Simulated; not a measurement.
# Charge state −1 of V_K in KF (Fm-3m), part 2 of 2

Wanted: the geometry of V_K at charge −1 in KF (Fm-3m), and the states that it brings. We take a cell of 54 host atoms with 1 K taken out.

Plane-wave PAW DFT, PBEsol; relaxation and single points of a defect supercell at fixed charge in a uniform background.

So far: Starting point; Relaxation, PBEsol.

## Step 3: Levels and charges at this geometry

Level of this step: plane-wave PAW DFT, PBEsol; single point of a charged defect supercell on the structure relaxed with PBEsol; PAW set soft_1.

Defect states can disperse in a cell of this size, so the energy is taken again at a 2×2×2 shifted mesh, on the relaxed structure. This run also reports how far each state near the gap is spread.

The sampling is now a 2×2×2 shifted mesh.

qm1.point/input.yaml reads:

```yaml
crystal:
  checkpoint: "../qm1.relax.run"
  host: checkpoint
total_charge: -1
basis:
  ecutwfc: 420
  xc_grid: 2
hamiltonian:
  xc: pbesol
  pseudopotentials: { kind: paw, paw: { folder: soft_1 }, xc_functional: pbe }
kpoints:
  mp_grid: { grid: [2, 2, 2], shift: [0.5, 0.5, 0.5] }
scf:
  occupations: { method: fermi_dirac, width: 0.01 }
  max_iter: 100
output:
  forces: true
  eigenvalues: true
  charged_corrections:
    epsilon: 2.02
    static_epsilon: 6.21
    defect_position: [0.666667, 0.666667, 0.333333]
  eigenstates: { localisation: true }
  populations: true
  band_densities: [{ bands: [v1, v1] }, { bands: [c1, c1] }]
  write_density: true
  write_potential: true
  volumetric_format: npy
  elf: true
checkpoint:
  read: "../qm1.relax.run"
  write: "../qm1.point.run"
  compress: false
  write_wavefunctions: false
  write_every: 100000
```

Run with:

```sh
dft run input.yaml --threads 4 --pin off --max-ram 7536MiB --backend cpu --events-out ev --progress --plain --runs-dir out
```

Numbers of over 12 decimals in the logs are rounded to 6 here.

The log of the run:

```text
[...]
crystal.checkpoint: the structure is that of <dir>, a `relax` run, at its step 4: its result, under pbesol at a charge of -1 e; 53 atoms read, 0 with a starting moment; crystal.structure_sha256 for this input is
[...]
Crystal: 53 atoms, lattice volume = 1009.949 Å³
Basis set: ecut = 420 eV, 19795 PW (Γ), exchange–correlation on 160×160×160 points (8 copies of the dense FFT grid, shifted against one another)
Bands: 265, of which v1, the nominal top of the filled ones, is band 212 counted from 1 (211 counted from 0)
Symmetry: 1 space group operations
[...]
k-points: 4 of 8 (time reversal used)
[...]
SCF iter   4: F=-61092.758493 eV  HF=-61092.758493 eV  |F-HF|=6.05e-8  |Δ(HF+E_count)|=   3.29e-7  Δρ=3.04e-6  dr2=6.32e-8  ethr=2.36e-11  ⟨swp⟩=11.2  Hψ=7256  notcnv=0
SCF 1 converged in 4 iterations: F = -61092.758493 eV  dr2 = 6.32e-8
[...]
SCF converged after 4 iterations
Free energy (F): -61092.758493 eV
[...]
Internal energy: -61092.758493 eV  (E = F + TS)
E sigma→0 (E₀):  -61092.758493 eV
Fermi energy:    4.478655 eV
[...]
--- Forces (eV/Å), atoms counted from 1 ---
  atom   1  K     -0.00022449     0.00237983     0.00074524
  atom   2  F      0.00238193    -0.00022679    -0.00108942
  [... 18 atoms left out ...]
  atom  21  K      0.00228770    -0.00127503     0.00182778
  [... 6 atoms left out ...]
  atom  28  F      0.00074053    -0.00047221    -0.00608114
  [... 3 atoms left out ...]
  atom  32  F     -0.00098253    -0.00413153    -0.00168742
  atom  33  K      0.00140385    -0.00109107     0.00003354
  atom  34  F      0.00368080    -0.00114360    -0.00081628
  [... 9 atoms left out ...]
  atom  44  F     -0.00330130    -0.00191494     0.00007884
  atom  45  K     -0.00081448     0.00097773     0.00073142
  atom  46  F     -0.00161042     0.00192651     0.00190084
  [... 2 atoms left out ...]
  atom  49  K      0.00092415    -0.00360182     0.00161814
  atom  50  F      0.00003002    -0.00293408     0.00544735
  [... 3 atoms left out ...]
  max |Σ_I F_I| component: 4.12e-6 eV/Å
--- Charged-cell corrections in eV (Makov–Payne, q = -1.000 e, ε = 2.020 of the electrons, 6.210 with the ions) ---
[...]
E_corr1          = +1.026070  (monopole, q²α_M/2εL)
  F Makov-Payne    = n/a  (the rows are of the electrons' constant alone; dft place-levels tells what screens the charge)
[...]
--- Band table (eV) ---
[...]
[... further k-points left out ...]
--- Löwdin populations: 53 sites ---
  site symbol       q [e]
     0      K      8.1467
     1      F      7.7756
  [... 18 atoms left out ...]
    20      K      8.1430
  [... 6 atoms left out ...]
    27      F      7.7811
  [... 3 atoms left out ...]
    31      F      7.7811
    32      K      8.1431
    33      F      7.7811
  [... 9 atoms left out ...]
    43      F      7.7811
    44      K      8.1431
    45      F      7.7811
  [... 2 atoms left out ...]
    48      K      8.1431
    49      F      7.7811
  [... 3 atoms left out ...]
  spilling = 0.005298 (of n_electrons = 424.000000)
--- Band densities, each state counted as filled ---
  window                                       electrons  max residual (eV)  cut levels
  bands: [v1, v1]                               2.000000            4.3e-10           0
  bands: [c1, c1]                               2.000000             5.8e-5           0
```

It took 65 s on 4 threads of Arm Neoverse V2, shared host; peak memory 4.6 GiB; 4 min of CPU time.

Reading the cycles: dr2 is the Hartree energy of the density residual (eV), the measure of convergence; HF is the Harris–Foulkes estimate of the energy, which meets the free energy F at convergence.

Under PBEsol at a 2×2×2 shifted mesh the largest force component on this structure is 0.01 eV/Å.

From eigenstates.tsv, first k-point; energies on the run's zero. The participation number counts the atoms that a state is spread over, of 53; bands count from 0.

| spin | band | energy (eV) | occupation | participation | largest share on | share |
| --- | --- | --- | --- | --- | --- | --- |
| both | 206 | 1.265 | 2.00 | 11.9 | F28 | 0.12 |
| both | 207 | 1.312 | 2.00 | 7.6 | F44 | 0.20 |
| both | 208 | 1.315 | 2.00 | 5.7 | F32 | 0.24 |
| both | 209 | 1.316 | 2.00 | 4.8 | F50 | 0.31 |
| both | 210 | 1.384 | 2.00 | 5.3 | F34 | 0.25 |
| both | 211 | 1.385 | 2.00 | 5.2 | F28 | 0.28 |
| both | 212 | 7.555 | 0.00 | 52.9 | F32 | 0.02 |
| both | 213 | 8.879 | 0.00 | 52.6 | F32 | 0.02 |
| both | 214 | 9.435 | 0.00 | 41.8 | F44 | 0.04 |
| both | 215 | 9.540 | 0.00 | 47.7 | F12 | 0.03 |
| both | 216 | 9.541 | 0.00 | 47.7 | F2 | 0.03 |

Under PBEsol at the first k-point of a 2×2×2 shifted mesh, the highest filled state is spread over 5 of 53 atoms, and the lowest empty one, 6.17 eV above it, is spread over 53 of 53 atoms.

Löwdin populations of the atoms near the centre, and their excess over far atoms of the same element, which can also hold differences between inequivalent host sites (the log counts sites from 0):

| atom | distance from the centre (Å) | electrons | excess |
| --- | --- | --- | --- |
| F32 | 2.84 | 7.781 | 0.005 |
| F28 | 2.85 | 7.781 | 0.005 |
| F44 | 2.85 | 7.781 | 0.005 |
| F50 | 2.85 | 7.781 | 0.005 |
| F34 | 2.85 | 7.781 | 0.005 |
| F46 | 2.86 | 7.781 | 0.005 |
| K49 | 3.67 | 8.143 | -0.003 |
| K33 | 3.67 | 8.143 | -0.003 |

Smooth density of the highest filled band in the ac plane at fractional y = 0.667, through the centre, with atoms of K within 0.45 Å of it.

Ten steps, logarithmic in the rise over the least value, from '_' (-7.72 × 1e-4 Å⁻³) to '@' (9.65 × 1e-4 Å⁻³), each cell a mean:
```
%%%%%%%%%%%%%%%%%%%%%%%%%%%%%%%%%%%%%%%%%%@@%%%%%%%%%%%%%%%%%%%%
%%%%%%%%%%%%%%%%%%%%%%%%%%%%%%%%%%%%%%%%%%%%%%%%%%%%%%%%%%%%%%%%
%%%%%%%%%%%%%%%%%%%%%%%%%%%%%%%%%%%%%%%%%%%%%%%%%%%%%%%%%%%%%%%%
%%%%%%%%%%%%%%%%%%%%%%%%%%%%%%%%%%%%%%%%%%%%%%%%%%%%%%%%%%%%%%%%
%%%%%%%%%%%%%%%%%%%%%%%%%%%%%%%%%%%%%%%%%%%%%%%%%%%%%%%%%%%%%%%%
%%%%%%%%%%%%%%%%%%%%%%%%%%%%%%%%%%%%%%%%%%%%%%%%%%%%%%%%%%%%%%%%
%%%%%%%%%%%%%%%%%%%%%%%%%%%%%%%%%%%%%%%%%%@@%%%%%%%%%%%%%%%%%%%%
%%%%%%%%%%%%%%%%%%%%%%%%%%%%%%%%%%%%%%%%%%%%%%%%%%%%%%%%%%%%%%%%
%%%%%%%%%%%%%%%%%%%%%%%%%%%%%%%%%%%%%%%%%%%%%%%%%%%%%%%%%%%%%%%%
%%%%%%%%%%%%%%%%%%%%%%%%%%%%%%%%%%%%%%%%%%%%%%%%%%%%%%%%%%%%%%%%
%%%%%%%%%%%%%%%%%%%%%%%%%%%%@@%%%%@@@@@@%%%%%%%%%%%%%%##%%%%%%%%
%%%%%%%%%%%%%%%%%%%%%%%%%%@@%%@@##@@@@@@@@%%@@@@%%%%**@@%%%%%%%%
%%%%%%%%%%%%%%%%%%%%%%%%%%@@@@@@%%%%%%%%%%%%@@@@@@@@%%##%%%%%%%%
%%%%%%%%%%%%%%%%%%%%%%%%%%@@@@@@@@@@%%%%%%%%%%@@@@@@@@%%%%%%%%%%
%%%%%%%%%%%%%%%%%%%%%%%%%%%%@@@@@@%%%%%%%%%%%%%%%%@@@@%%%%%%%%%%
%%%%%%%%%%%%%%%%%%%%%%%%%%%%%%%%%%%%%%%%%%%%%%%%%%%%%%%%%%%%%%%%
%%%%%%%%%%%%%%%%%%%%%%%%%%%%%%%%%%%%%%%%%%%%%%%%%%%%%%@@%%%%%%%%
%%%%%%%%%%%%%%%%%%%%%%%%%%%%%%%%@@@@@@%%%%%%%%%%%%%%@@@@@@@@%%%%
%%%%%%%%%%%%%%%%%%%%%%%%%%%%%%%%%%@@@@@@@@%%%%%%%%%%@@@@@@@@%%%%
%%%%%%%%%%%%%%%%%%%%%%%%%%%%%%%%##%%@@@@@@@@%%@@%%@@__@@@@@@@@%%
%%%%%%%%%%%%%%%%%%%%%%%%%%%%##@@%%%%%%%%%%%%%%@@@@@@@@%%@@%%%%%%
%%%%%%%%%%%%%%%%%%%%%%%%%%%%%%%%%%%%%%%%%%%%%%%%@@@@@@%%%%%%%%%%
%%%%%%%%%%%%%%%%%%%%%%%%%%%%%%%%%%%%%%%%%%%%%%%%%%%%%%%%%%%%%%%%
%%%%%%%%%%%%%%%%%%%%%%%%%%%%%%%%%%%%%%%%%%%%%%%%%%%%%%%%%%%%%%%%
```
Columns run along a (11.3 Å), rows up along c (11.3 Å). Atoms in or near the plane, at fractional coordinates: K at (0.99, 0.01), K at (0.99, 0.33), K at (0.00, 0.67), K at (0.33, 0.00), K at (0.34, 0.33), K at (0.34, 0.66), K at (0.67, 0.01), K at (0.67, 0.66).

Smooth density of the lowest empty band in the ac plane at fractional y = 0.667, through the centre, with atoms of K within 0.45 Å of it.

Ten steps, logarithmic in the rise over the least value, from '0' (0.33 × 1e-3 Å⁻³) to '9' (7.11 × 1e-3 Å⁻³), each cell a mean:
```
98547777558983577774689716777537
44157787754660577777545326777764
66667788777655677777776667777777
77778888777777777777887777777777
77788877777777777777777877777777
57778776434677777653457777776423
74677775077546777615774677775178
98467776189972677636998457776379
99637777558984477763799726777648
56336777754662467776446505777764
65567777776544677777764456777777
77777777777777777777777777777777
77777777667777777777777777777667
57777776323567777777777777775323
64678775078636777777777777774278
97367876189972677777777777776279
99557787648984467777777777777548
56247777764562467777777777777763
65567777777655677777777777777776
77777777777777777777777777777777
77777777777777777766677777777666
56777775324677777641235777775223
73677774388646777616875467775378
98367775399973777745999547776279
```
Columns run along a (11.3 Å), rows up along c (11.3 Å). Atoms in or near the plane, at fractional coordinates: K at (0.99, 0.01), K at (0.99, 0.33), K at (0.00, 0.67), K at (0.33, 0.00), K at (0.34, 0.33), K at (0.34, 0.66), K at (0.67, 0.01), K at (0.67, 0.66).

Electrostatic potential energy in the ac plane at fractional y = 0.667, through the centre, with atoms of K within 0.45 Å of it. With pseudopotentials it is smooth inside the atoms' cores, unlike the true potential.

Ten even steps from '_' (-42 eV) to '@' (9 eV), each cell a mean:
```
__..==%%@@@@@@@@%%==..__..++%%@@@@@@@@##==..__::**%%@@@@@@%%++::
++==**%%@@@@@@@@@@%%**====**%%@@@@@@@@@@%%**==++##%%@@@@@@@@%%##
%%%%%%@@@@@@@@@@@@@@@@%%%%%%@@@@@@@@@@@@@@@@%%%%%%@@@@@@@@@@@@@@
@@@@@@@@@@@@@@@@@@@@@@@@@@@@@@@@@@@@@@@@@@@@@@@@@@@@@@@@@@@@@@@@
@@@@@@@@@@@@@@@@@@@@@@@@@@@@@@@@@@@@@@@@@@@@@@@@@@@@@@@@@@@@@@@@
%%@@@@@@@@@@@@%%%%####%%@@@@@@@@@@@@%%####%%@@@@@@@@@@@@%%##**##
--**%%@@@@@@@@%%**--::==##%%@@@@@@@@##==::--**%%@@@@@@@@%%**::..
__..++%%@@@@@@%%**..____::**@@@@@@@@##--____..++%%@@@@@@%%**::__
____--##@@@@@@@@%%==..____==%%@@@@@@%%**::____::**%%@@@@@@%%++..
==--++##@@@@@@@@@@%%++----==##@@@@@@@@%%##==::--**%%@@@@@@@@%%##
%%%%%%%%@@@@@@@@@@@@@@%%##%%%%@@@@@@@@@@@@%%%%##%%@@@@@@@@@@@@@@
@@@@@@@@@@@@@@@@@@@@@@@@@@@@@@@@@@@@@@@@@@@@@@@@@@@@@@@@@@@@@@@@
@@@@@@@@@@@@@@@@@@@@@@@@@@@@@@@@@@@@@@@@@@@@@@@@@@@@@@@@@@@@@@@@
%%@@@@@@@@@@@@%%##**##%%@@@@@@@@@@@@@@@@@@@@@@@@@@@@@@@@%%##**##
--##%%@@@@@@@@%%++::..--**%%@@@@@@@@@@@@@@@@@@@@@@@@@@@@%%++::..
__::**%%@@@@@@%%**..____..**%%@@@@@@@@@@@@@@@@@@@@@@@@@@%%++..__
__..==%%@@@@@@@@%%++..____==%%@@@@@@@@@@@@@@@@@@@@@@@@@@@@%%==..
====++%%@@@@@@@@@@%%**==--++%%@@@@@@@@@@@@@@@@@@@@@@@@@@@@@@%%**
%%%%%%%%@@@@@@@@@@@@@@%%%%%%%%@@@@@@@@@@@@@@@@@@@@@@@@@@@@@@@@@@
@@@@@@@@@@@@@@@@@@@@@@@@@@@@@@@@@@@@@@@@@@@@@@@@@@@@@@@@@@@@@@@@
@@@@@@@@@@@@@@@@@@@@@@@@@@@@@@@@@@@@@@@@@@@@@@@@@@@@@@@@@@@@@@@@
%%@@@@@@@@@@@@%%##**##%%@@@@@@@@@@@@%%****##%%@@@@@@@@@@%%##****
::**%%@@@@@@@@%%++::..==##@@@@@@@@@@##--....==##@@@@@@@@%%++....
__..**%%@@@@@@%%++______::##@@@@@@@@%%==______--##@@@@@@%%**..__
```
Columns run along a (11.3 Å; values clipped at the 3rd and 97th percentile), rows up along c (11.3 Å). Atoms in or near the plane, at fractional coordinates: K at (0.99, 0.01), K at (0.99, 0.33), K at (0.00, 0.67), K at (0.33, 0.00), K at (0.34, 0.33), K at (0.34, 0.66), K at (0.67, 0.01), K at (0.67, 0.66).

From the caveats of place-levels on the PBEsol run of this state at a 2×2×2 shifted mesh, each cut to its opening words:

- charge −1: it parts from the run at its places by a charge that spreads by about 3.4 Å along one vector (1.6 Å or more is wide), by its potential at epsilon 2.02, taken [...]
- charge −1: its alignment with the host at atomic sites is doubtful: the cell is too small to show whether the defect's potential has decayed: take a larger one

## Step 4: Outcome

- charge: −1
- total moment: none, the run has no spin polarisation
- energy gained in the first finished relaxation of this state as set up: 0.78 eV, from the randomly displaced start
- largest displacement from the ideal sites: 0.20 Å
- atoms nearest to the centre: F 2.84, F 2.85, F 2.85, F 2.85, F 2.85, F 2.86 Å
- highest filled state at the first k-point: spread over 5 of 53 atoms
- lowest empty state at the first k-point: 6.17 eV above it, spread over 53 of 53 atoms

In words: At charge −1 the cell relaxes by 0.78 eV from its start (a figure that depends in part on that start) in its first finished relaxation; after the last one (PBEsol) atoms stand up to 0.20 Å from the ideal sites; at the first k-point the highest filled state is spread over 5 of 53 atoms and the lowest empty one lies 6.17 eV above it. place-levels (PBEsol) holds charge −1 at 0 μB, and puts (0/−1) at 0.31 eV above the valence top, with a gap of 6.15 eV. The energy fell by 0.780 eV from the randomly displaced start; against the sites as typed, F44 ends farthest off, by 0.20 Å, once the mean shift is taken out. Against a neutral run at the same places, place-levels reads the difference in charge as wide (3.40 Å where it is widest against the cell, wide from 1.59 Å); the carrier so read can be that of either run. Limits: PBEsol makes the gap too small and tends to spread out bound carriers.

[Logs are printed without paths, hosts, clocks, repeated set-up lines and the standing remarks that a program may print on its own settings, such as how far it seeks lower states.]

[Hosts, paths, dates, database ids (printed as entryN), source tags and the programs' standing remarks are cut or masked in the printed files.]

[A defect's name tells the site on which it was built; relaxed atoms can leave that site.]

[For some hosts the program warned that the k-mesh of the response run may be too coarse for force constants and the static dielectric constant; such warnings are not shown here.]
